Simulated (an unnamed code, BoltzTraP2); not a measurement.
# Band extrema and thermoelectric coefficients of YVO4

Wanted: the gap, valleys, effective masses and constant-relaxation-time transport of YVO4.

Method: DFT LDA, scalar-relativistic, plane waves, PAW, in the unnamed code.

The experiments to compare with:

“The electronic structure of zircon-type orthovanadates: Effects of high-pressure and cation substitution” (2012, arxiv:1201.5248) reports for YVO4, zircon, by optical absorption and reflectance (flux-grown single crystal): band gap (direct gap at ambient pressure) 3.8 eV [experimental value restated in the paper's theory part; optical absorption edge].

### 1. The starting structure

It takes space group I4_1/amd (No. 141, tetragonal). The conventional cell has a = 7.100 Å, b = 7.100 Å, c = 6.270 Å, α = 90.00°, β = 90.00°, γ = 90.00°. Nearest to Y lie 8 O at 2.29 to 2.58 Å. Nearest to V lie 4 O at 1.64 Å. Nearest to O lie 1 V at 1.64 Å and 2 Y at 2.29 to 2.58 Å. Farther neighbours and most contacts between anions are not listed.

### 2. A first look on a coarse mesh

A coarse mesh with broad smearing shows cheaply whether there is a gap and how far the cell is from rest. The later settings follow from it.

Contents of input.yaml:

```yaml
crystal:
  lattice:
    - [-3.55, 3.55, 3.135]
    - [3.55, -3.55, 3.135]
    - [3.55, 3.55, -3.135]
  atoms:
    - { symbol: "Y", position: [0.0, 0.0, 0.0] }
    - { symbol: "Y", position: [0.75, 0.25, 0.5] }
    - { symbol: V, position: [0.5, 0.5, 0.0] }
    - { symbol: V, position: [0.25, 0.75, 0.5] }
    - { symbol: O, position: [0.54, 0.35, 0.19] }
    - { symbol: O, position: [0.1, 0.41, 0.31] }
    - { symbol: O, position: [0.16, 0.35, 0.81] }
    - { symbol: O, position: [0.1, 0.79, 0.69] }
    - { symbol: O, position: [0.21, 0.9, 0.31] }
    - { symbol: O, position: [0.65, 0.46, 0.81] }
    - { symbol: O, position: [0.59, 0.9, 0.69] }
    - { symbol: O, position: [0.65, 0.84, 0.19] }
kpoints:
  mp_grid: { grid: [4, 4, 4] }
hamiltonian:
  xc: lda
scf:
  occupations: { method: gaussian, width: 0.05 }
output:
  forces: true
  stress: true
  eigenvalues: true
```

Run with:

```bash
> dft run input.yaml --threads 4 --pin off --max-ram 10240MiB --backend cpu --events-out ev --progress --plain --runs-dir out
```

Numbers of over 12 decimals in the logs are rounded to 6 here.

The program printed:

```text
Engine: dft, x86_64-unknown-linux-gnu
Pseudopotentials: kind: paw
Pseudopotential: Y, paw, valence charge 11, recommended cutoff 420 eV (normal), Y.paw
Pseudopotential: V, paw, valence charge 13, recommended cutoff 420 eV (normal), V.paw
Pseudopotential: O, paw, valence charge 6, recommended cutoff 420 eV (normal), O.paw
Functional definition: SPW92
  exchange = slater_x
  correlation = pw_c
Crystal: 12 atoms, lattice volume = 158.035 Å³
Basis set: ecut = 420 eV, 3063 PW (Γ)
Bands: 60, of which v1, the nominal top of the filled ones, is band 48 counted from 1 (47 counted from 0)
Symmetry: 16 space group operations
Space group: I41/amd (ITA 141), of the structure as read, at distance tolerance 5.4e-5 Å
k-points: 13 of 64
Non-local potential: Y, projectors of the file, l = 0: 3, l = 1: 2, l = 2: 2, l = 3: 1
Non-local potential: V, projectors of the file, l = 0: 3, l = 1: 2, l = 2: 3, l = 3: 1
Non-local potential: O, projectors of the file, l = 0: 2, l = 1: 2, l = 2: 1
PAW form: soft (Blöchl's): semilocal exchange-correlation on the pseudo side does not see the compensation charge
PAW frozen core: Y, regenerated for the run's functional, and the local potential with it (the file was generated under x = pbe(κ = 0.804, μ = 0.219515), c = pbe(β = 0.066725))
PAW frozen core: V, regenerated for the run's functional, and the local potential with it (the file was generated under x = pbe(κ = 0.804, μ = 0.219515), c = pbe(β = 0.066725))
PAW frozen core: O, regenerated for the run's functional, and the local potential with it (the file was generated under x = pbe(κ = 0.804, μ = 0.219515), c = pbe(β = 0.066725))
PAW one-centre angular grid: Y, 590 points (default); XC on 64 Gauss nodes
PAW one-centre angular grid: V, 590 points (default); XC on 64 Gauss nodes
PAW one-centre angular grid: O, 110 points (default); XC on 64 Gauss nodes
Initial density: superposition of atomic densities (neutral atoms: chi_scale 0, normalization atom), corrected by the library's trained network
Initial wavefunctions: pseudopotential atomic-orbital guess
Functional: x = slater, c = lda
SCF iter   1: F=—  HF=-17669.807100 eV  |F-HF|=—  |Δ(HF+E_count)|=         —  Δρ=1.84e-2  dr2=4.92e-1  ethr=1.77e-3  ⟨swp⟩=5.3  Hψ=2724  notcnv=0  defer=4
preconditioner: auto → Resta (q_TF=auto, 2.511 Å⁻¹)  ε∞=4.8  [insulator: Δε(μ)=2.857 eV  Ē_g=13.216 eV  σ=0.050 eV  W_gap=1.00  n_scr=46 (ndim 8)  ℏωp=25.8 eV  f_vac=0.067  D(μ)=0.00/eV (n_scr^D=0)  ε∞_Penn≈4.8]
SCF iter   2: F=—  HF=-17669.732453 eV  |F-HF|=—  |Δ(HF+E_count)|=   7.46e-2  Δρ=1.21e-2  dr2=2.16e-1  ethr=5.12e-4  ⟨swp⟩=2.1  Hψ=1289  notcnv=0  defer=98
SCF iter   3: F=—  HF=-17669.700383 eV  |F-HF|=—  |Δ(HF+E_count)|=   3.21e-2  Δρ=3.39e-3  dr2=1.63e-2  ethr=2.25e-4  ⟨swp⟩=2.1  Hψ=1052  notcnv=0  defer=46
automatic band count: iteration 3 solves 56 bands in place of 60: the levels show a gap, and the empty bands left out lie too high to hold charge; the band table lists the bands solved (type scf.n_extra_bands for more)
SCF iter   4: F=—  HF=-17669.697488 eV  |F-HF|=—  |Δ(HF+E_count)|=   2.90e-3  Δρ=1.42e-3  dr2=2.15e-3  ethr=1.70e-5  ⟨swp⟩=2.0  Hψ=829  notcnv=0  defer=46
SCF iter   5: F=—  HF=-17669.697095 eV  |F-HF|=—  |Δ(HF+E_count)|=   3.93e-4  Δρ=2.04e-4  dr2=6.47e-5  ethr=2.24e-6  ⟨swp⟩=2.6  Hψ=1104  notcnv=0  defer=46
SCF iter   6: F=—  HF=-17669.697119 eV  |F-HF|=—  |Δ(HF+E_count)|=   2.42e-5  Δρ=3.95e-5  dr2=2.14e-6  ethr=6.74e-8  ⟨swp⟩=2.5  Hψ=1234  notcnv=0  defer=46
SCF iter   7: F=—  HF=-17669.697119 eV  |F-HF|=—  |Δ(HF+E_count)|=   2.91e-8  Δρ=1.06e-5  dr2=2.41e-7  ethr=2.23e-9  ⟨swp⟩=2.0  Hψ=991  notcnv=0  defer=46
SCF iter   8: F=-17669.697119 eV  HF=-17669.697119 eV  |F-HF|=5.74e-9  |Δ(HF+E_count)|=   1.49e-8  Δρ=2.49e-6  dr2=1.13e-8  ethr=1.04e-10  ⟨swp⟩=10.6  Hψ=2725  notcnv=0
SCF 1 converged in 8 iterations: F = -17669.697119 eV  dr2 = 1.13e-8
  greatest PAW one-centre occupation: 1.000 electrons in one spin orbital (limit 2), on the V atom at site 3 (counted from 0), in its partial waves of l = 0
SCF converged after 8 iterations
Free energy (F): -17669.697119 eV
Harris-Foulkes:  -17669.697119 eV  (|F-HF|=5.74e-9)
Internal energy: -17669.697119 eV  (E = F + TS)
E sigma→0 (E₀):  -17669.697119 eV
Fermi energy:    7.757402 eV
--- Per-component energies (eV) ---
  E_band       = -866.322409
  E_kinetic    = 2683.942782
  E_local      = -7487.452915  (includes V_loc(G=0)·N_el)
  E_nonlocal   = 415.983324
  E_hartree    = 2897.377278
  E_xc         = -1182.940225
  E_vxc        = -1473.838724  (∫ρ·V_xc dr)
  E_paw        = -8746.196642  (= ΣΔE_a)
  E_vpaw       = -799.735916  (= ΣTr[D̂ρ^β])
  E_aug_tail   = 0.020675  (compensation charges beyond the density's cutoff)
  E_ewald      = -6252.558240
  E_core_change = 2.126843  (= ΣΔE_core)
  E_smearing   = -0.000000  (= −TS)
  E_closure    = 0.000000  (closes the sum)
  Σ components = -17669.697119   (vs F -17669.697119, Δ=0.00e0)
--- Forces (eV/Å), atoms counted from 1 ---
  atom   1  Y     -0.00000000     0.00000000     0.00000000
  atom   2  Y      0.00000000     0.00000000    -0.00000000
  atom   3  V      0.00000000     0.00000000    -0.00000000
  atom   4  V     -0.00000000     0.00000000     0.00000000
  atom   5  O     -0.00000000     1.86073673    -2.48904994
  atom   6  O     -1.86073673    -0.00000000    -2.48904994
  atom   7  O     -0.00000000    -1.86073673    -2.48904994
  atom   8  O      1.86073673     0.00000000    -2.48904994
  atom   9  O      0.00000000    -1.86073673     2.48904994
  atom  10  O     -1.86073673    -0.00000000     2.48904994
  atom  11  O      0.00000000     1.86073673     2.48904994
  atom  12  O      1.86073673     0.00000000     2.48904994
  max |Σ_I F_I| component: 8.87e-16 eV/Å
--- Stress (GPa, compression-positive) ---
        2.384281       0.000000       0.000000
        0.000000       2.384281      -0.000000
        0.000000      -0.000000       5.501790
  P = ⅓ Tr σ = 3.4235 GPa (34.235 kbar)
--- Band table (eV; the first three rows and the last of 13) ---
  k-point 0: bands = [... 44 lower, 5.6526, 5.7437, 5.7437, 6.2169, 9.2979, 10.3869, 10.4856, 10.5712, ... 4 higher]
  k-point 1: bands = [... 44 lower, 5.5465, 5.6446, 5.7008, 6.0780, 9.6823, 10.2319, 10.2958, 10.7323, ... 4 higher]
  k-point 2: bands = [... 44 lower, 5.4128, 5.4128, 5.8228, 5.8228, 10.0555, 10.0555, 10.5968, 10.5968, ... 4 higher]
  k-point 12: bands = [... 44 lower, 5.1069, 5.1069, 5.4097, 5.4097, 10.3655, 10.3655, 10.8315, 10.8315, ... 4 higher]
```

It took 7.5 s on 4 threads of AMD EPYC (Zen 3), shared host; peak memory 0.58 GiB.

Numbers from this step:

```
free energy                         : -17669.6971 eV
pressure                            : 3.423 GPa
energy per atom                     : -1472.4748 eV
volume per atom                     : 13.17 Å³/atom
VBM k                               : 0, 0, 0
CBM k                               : 0, 0, 0
gap on the ground-state mesh        : 3.081 eV
direct gap on the ground-state mesh : 3.081 eV
```

Force by atom:

```
atom  x (eV/Å)  y (eV/Å)  z (eV/Å)  size
  Y1      0.00      0.00      0.00  0.00
  Y2      0.00      0.00      0.00  0.00
  V3      0.00      0.00      0.00  0.00
  V4      0.00      0.00      0.00  0.00
  O5      0.00      1.86     -2.49  3.11
  O6     -1.86      0.00     -2.49  3.11
  O7      0.00     -1.86     -2.49  3.11
  O8      1.86      0.00     -2.49  3.11
  O9      0.00     -1.86      2.49  3.11
 O10     -1.86      0.00      2.49  3.11
 O11      0.00      1.86      2.49  3.11
 O12      1.86      0.00      2.49  3.11
```

The cell starts compressed (3.4 GPa), and the mesh shows a gap of 3.08 eV.

### 3. The cell as tabulated

The cell keeps its given size, so that the results do not carry the functional's error in volume. The ions relax in it.

Edit input.yaml of step 2 so:

```diff
@@ -19,3 +19,3 @@
 kpoints:
-  mp_grid: { grid: [4, 4, 4] }
+  mp_grid: { grid: [6, 6, 6] }
 hamiltonian:
@@ -23,3 +23,3 @@
 scf:
-  occupations: { method: gaussian, width: 0.05 }
+  occupations: { method: gaussian, width: 0.02 }
 output:
@@ -28 +28,6 @@
   eigenvalues: true
+  populations: true
+relax:
+  adjacent_minimum: "off"
+  f_tol: 0.001
+  max_steps: 60
```

The program printed:

```text
[...]
Crystal: 12 atoms, lattice volume = 158.035 Å³
Basis set: ecut = 420 eV, 3063 PW (Γ)
Bands: 60, of which v1, the nominal top of the filled ones, is band 48 counted from 1 (47 counted from 0)
Symmetry: 16 space group operations
[...]
k-points: 30 of 216
[...]
SCF iter   1: F=—  HF=-17669.806800 eV  |F-HF|=—  |Δ(HF+E_count)|=         —  Δρ=1.84e-2  dr2=4.91e-1  ethr=1.77e-3  ⟨swp⟩=5.3  Hψ=6302  notcnv=0  defer=6
[...]
SCF iter   8: F=-17669.697086 eV  HF=-17669.697086 eV  |F-HF|=5.10e-9  |Δ(HF+E_count)|=   4.34e-9  Δρ=2.40e-6  dr2=9.86e-9  ethr=1.04e-10  ⟨swp⟩=10.4  Hψ=6575  notcnv=0
SCF 1 converged in 8 iterations: F = -17669.697086 eV  dr2 = 9.86e-9
[...]
relax step   1: F+E_penalty+E_count = -17669.69708590 eV  Δ(F+E_penalty+E_count) = +0.000e0 eV  max|allowed force component| = 2.489e0 eV/Å  Δτ_max = 0.0000 Å  (8 SCF iters, dr2 threshold 1.00e-7 eV, accepted)
[...]
iter 1 solved again at ethr=1.98e-4 eV; its pass at ethr=3.10e-3 eV (dr2=1.90e-1 eV) is discarded
[...]
SCF iter   6: F=-17670.645466 eV  HF=-17670.645467 eV  |F-HF|=8.32e-7  |Δ(HF+E_count)|=   1.53e-5  Δρ=2.93e-5  dr2=2.15e-6  ethr=7.44e-8  ⟨swp⟩=11.8  Hψ=7624  notcnv=0
SCF 2 converged in 6 iterations: F = -17670.645466 eV  dr2 = 2.15e-6
relax step   2: F+E_penalty+E_count = -17670.64546576 eV  Δ(F+E_penalty+E_count) = -9.484e-1 eV  max|allowed force component| = 1.015e0 eV/Å  Δτ_max = 0.0701 Å  (6 SCF iters, dr2 threshold 1.00e-4 eV, accepted)
[...]
SCF iter   6: F=-17670.938041 eV  HF=-17670.938048 eV  |F-HF|=6.94e-6  |Δ(HF+E_count)|=   3.51e-5  Δρ=6.05e-5  dr2=1.10e-5  ethr=6.71e-8  ⟨swp⟩=10.2  Hψ=9034  notcnv=0
SCF 3 converged in 6 iterations: F = -17670.938041 eV  dr2 = 1.10e-5
relax step   3: F+E_penalty+E_count = -17670.93804149 eV  Δ(F+E_penalty+E_count) = -2.926e-1 eV  max|allowed force component| = 2.100e-1 eV/Å  Δτ_max = 0.0993 Å  (6 SCF iters, dr2 threshold 6.44e-5 eV, accepted)
[...]
relax step   4: F+E_penalty+E_count = -17670.94614827 eV  Δ(F+E_penalty+E_count) = -8.107e-3 eV  max|allowed force component| = 4.442e-2 eV/Å  Δτ_max = 0.0086 Å  (5 SCF iters, dr2 threshold 2.76e-6 eV, accepted)
[...]
relax step   5: F+E_penalty+E_count = -17670.94639098 eV  Δ(F+E_penalty+E_count) = -2.427e-4 eV  max|allowed force component| = 6.083e-4 eV/Å  Δτ_max = 0.0015 Å  (5 SCF iters, dr2 threshold 1.23e-7 eV, accepted)
[...]
SCF iter   4: F=-17670.946391 eV  HF=-17670.946391 eV  |F-HF|=1.35e-10  |Δ(HF+E_count)|=   2.71e-9  Δρ=3.86e-7  dr2=3.57e-10  ethr=1.04e-12  ⟨swp⟩=3.0  Hψ=6376  notcnv=0
SCF 6 converged in 4 iterations: F = -17670.946391 eV  dr2 = 3.57e-10
relax step   6: F+E_penalty+E_count = -17670.94639099 eV  Δ(F+E_penalty+E_count) = -1.519e-8 eV  max|allowed force component| = 5.981e-4 eV/Å  Δτ_max = 0.0000 Å  (4 SCF iters, accepted)
SCF converged after 4 iterations
Free energy (F): -17670.946391 eV
[...]
Internal energy: -17670.946391 eV  (E = F + TS)
E sigma→0 (E₀):  -17670.946391 eV
Fermi energy:    7.458500 eV
[...]
--- Forces (eV/Å), atoms counted from 1 ---
  atom   1  Y     -0.00000000     0.00000000     0.00000000
  atom   2  Y      0.00000000    -0.00000000    -0.00000000
  atom   3  V      0.00000000     0.00000000     0.00000000
  atom   4  V     -0.00000000     0.00000000    -0.00000000
  atom   5  O     -0.00000000    -0.00059813    -0.00047138
  atom   6  O      0.00059813     0.00000000    -0.00047138
  atom   7  O      0.00000000     0.00059813    -0.00047138
  atom   8  O     -0.00059813     0.00000000    -0.00047138
  atom   9  O      0.00000000     0.00059813     0.00047138
  atom  10  O      0.00059813     0.00000000     0.00047138
  atom  11  O      0.00000000    -0.00059813     0.00047138
  atom  12  O     -0.00059813     0.00000000     0.00047138
  max |Σ_I F_I| component: 2.05e-17 eV/Å
--- Stress (GPa, compression-positive) ---
       -3.951933       0.000000       0.000000
        0.000000      -3.951933       0.000000
        0.000000      -0.000000      -5.901241
  P = ⅓ Tr σ = -4.6017 GPa (-46.017 kbar)
--- Band table (eV; the first three rows and the last of 30) ---
  k-point 0: bands = [... 44 lower, 5.6121, 5.6146, 5.6146, 6.0157, 8.9013, 9.6445, 9.8697, 9.9334, ... 8 higher]
  k-point 1: bands = [... 44 lower, 5.5169, 5.5514, 5.6345, 5.9556, 9.0276, 9.6471, 9.8160, 9.9792, ... 8 higher]
  k-point 2: bands = [... 44 lower, 5.3039, 5.4105, 5.6234, 5.7940, 9.3431, 9.6642, 9.7144, 10.0078, ... 8 higher]
  k-point 29: bands = [... 44 lower, 5.1949, 5.1949, 5.4505, 5.4505, 9.6856, 9.6856, 9.9901, 9.9901, ... 8 higher]
--- Relaxed structure (6 steps of the walk, 6 accepted, 0 SCFs on fresh bases) ---
  F+E_penalty+E_count = -17670.94639099 eV   max|allowed force component| = 5.981e-4 eV/Å
  atoms:
    - { symbol: Y, position: [1.1456614842600443e-18, 9.725963487459254e-19, 0] }
    - { symbol: Y, position: [0.75, 0.250000, 0.5] }
    - { symbol: V, position: [0.500000, 0.500000, 0] }
    - { symbol: V, position: [0.250000, 0.75, 0.5] }
    - { symbol: O, position: [0.509410, 0.325524, 0.183886] }
    - { symbol: O, position: [0.075524, 0.391638, 0.316114] }
    - { symbol: O, position: [0.141638, 0.325524, 0.816114] }
    - { symbol: O, position: [0.075524, 0.759410, 0.683886] }
    - { symbol: O, position: [0.240590, 0.924476, 0.316114] }
    - { symbol: O, position: [0.674476, 0.490590, 0.816114] }
    - { symbol: O, position: [0.608362, 0.924476, 0.683886] }
    - { symbol: O, position: [0.674476, 0.858362, 0.183886] }
--- Löwdin populations: 12 sites ---
  site symbol       q [e]
     0      Y      9.8781
     1      Y      9.8781
     2      V     11.6885
     3      V     11.6885
     4      O      6.5666
     5      O      6.5666
     6      O      6.5666
     7      O      6.5666
     8      O      6.5666
     9      O      6.5666
    10      O      6.5666
    11      O      6.5666
  spilling = 0.003476 (of n_electrons = 96.000000)
```

Elapsed: 75 s, on 4 threads; peak memory 0.69 GiB.

Relaxation path:

```
step  energy less that of the first step (eV)  largest force component (eV/Å)
   1                                   0.0000                          2.4891
   2                                  -0.9484                          1.0151
   3                                  -1.2410                          0.2100
   4                                  -1.2491                          0.0444
   5                                  -1.2493                          0.0006
   6                                  -1.2493                          0.0006
```

The run keeps the 16 symmetry operations that it works with, so distortions that break them were not tested.

The atoms that moved most (Å):

```
atom      dx      dy      dz  length
  O9   0.000   0.043   0.153   0.159
  O8  -0.043   0.000  -0.153   0.159
 O11   0.000  -0.043   0.153   0.159
 O10   0.043   0.000   0.153   0.159
  O6   0.043   0.000  -0.153   0.159
  O7   0.000   0.043  -0.153   0.159
  O5   0.000  -0.043  -0.153   0.159
 O12  -0.043   0.000   0.153   0.159
```

This step gave:

```
free energy                         : -17670.9464 eV
pressure                            : -4.602 GPa
energy per atom                     : -1472.5789 eV
gap on the ground-state mesh        : 2.886 eV
direct gap on the ground-state mesh : 2.886 eV
```

The relaxation ends 104 meV an atom lower, with a largest force component of 6.0e-4 eV/Å.

[end of part 1 of 4]

[Launcher and loader lines and one remark on files are left out of these logs.]

[Logs are printed without paths, hosts, clocks, repeated set-up lines and the standing remarks that a program may print on its own settings, such as how far it seeks lower states.]

[Hosts, paths, dates, database ids (printed as entryN), source tags and the programs' standing remarks are cut or masked in the printed files.]
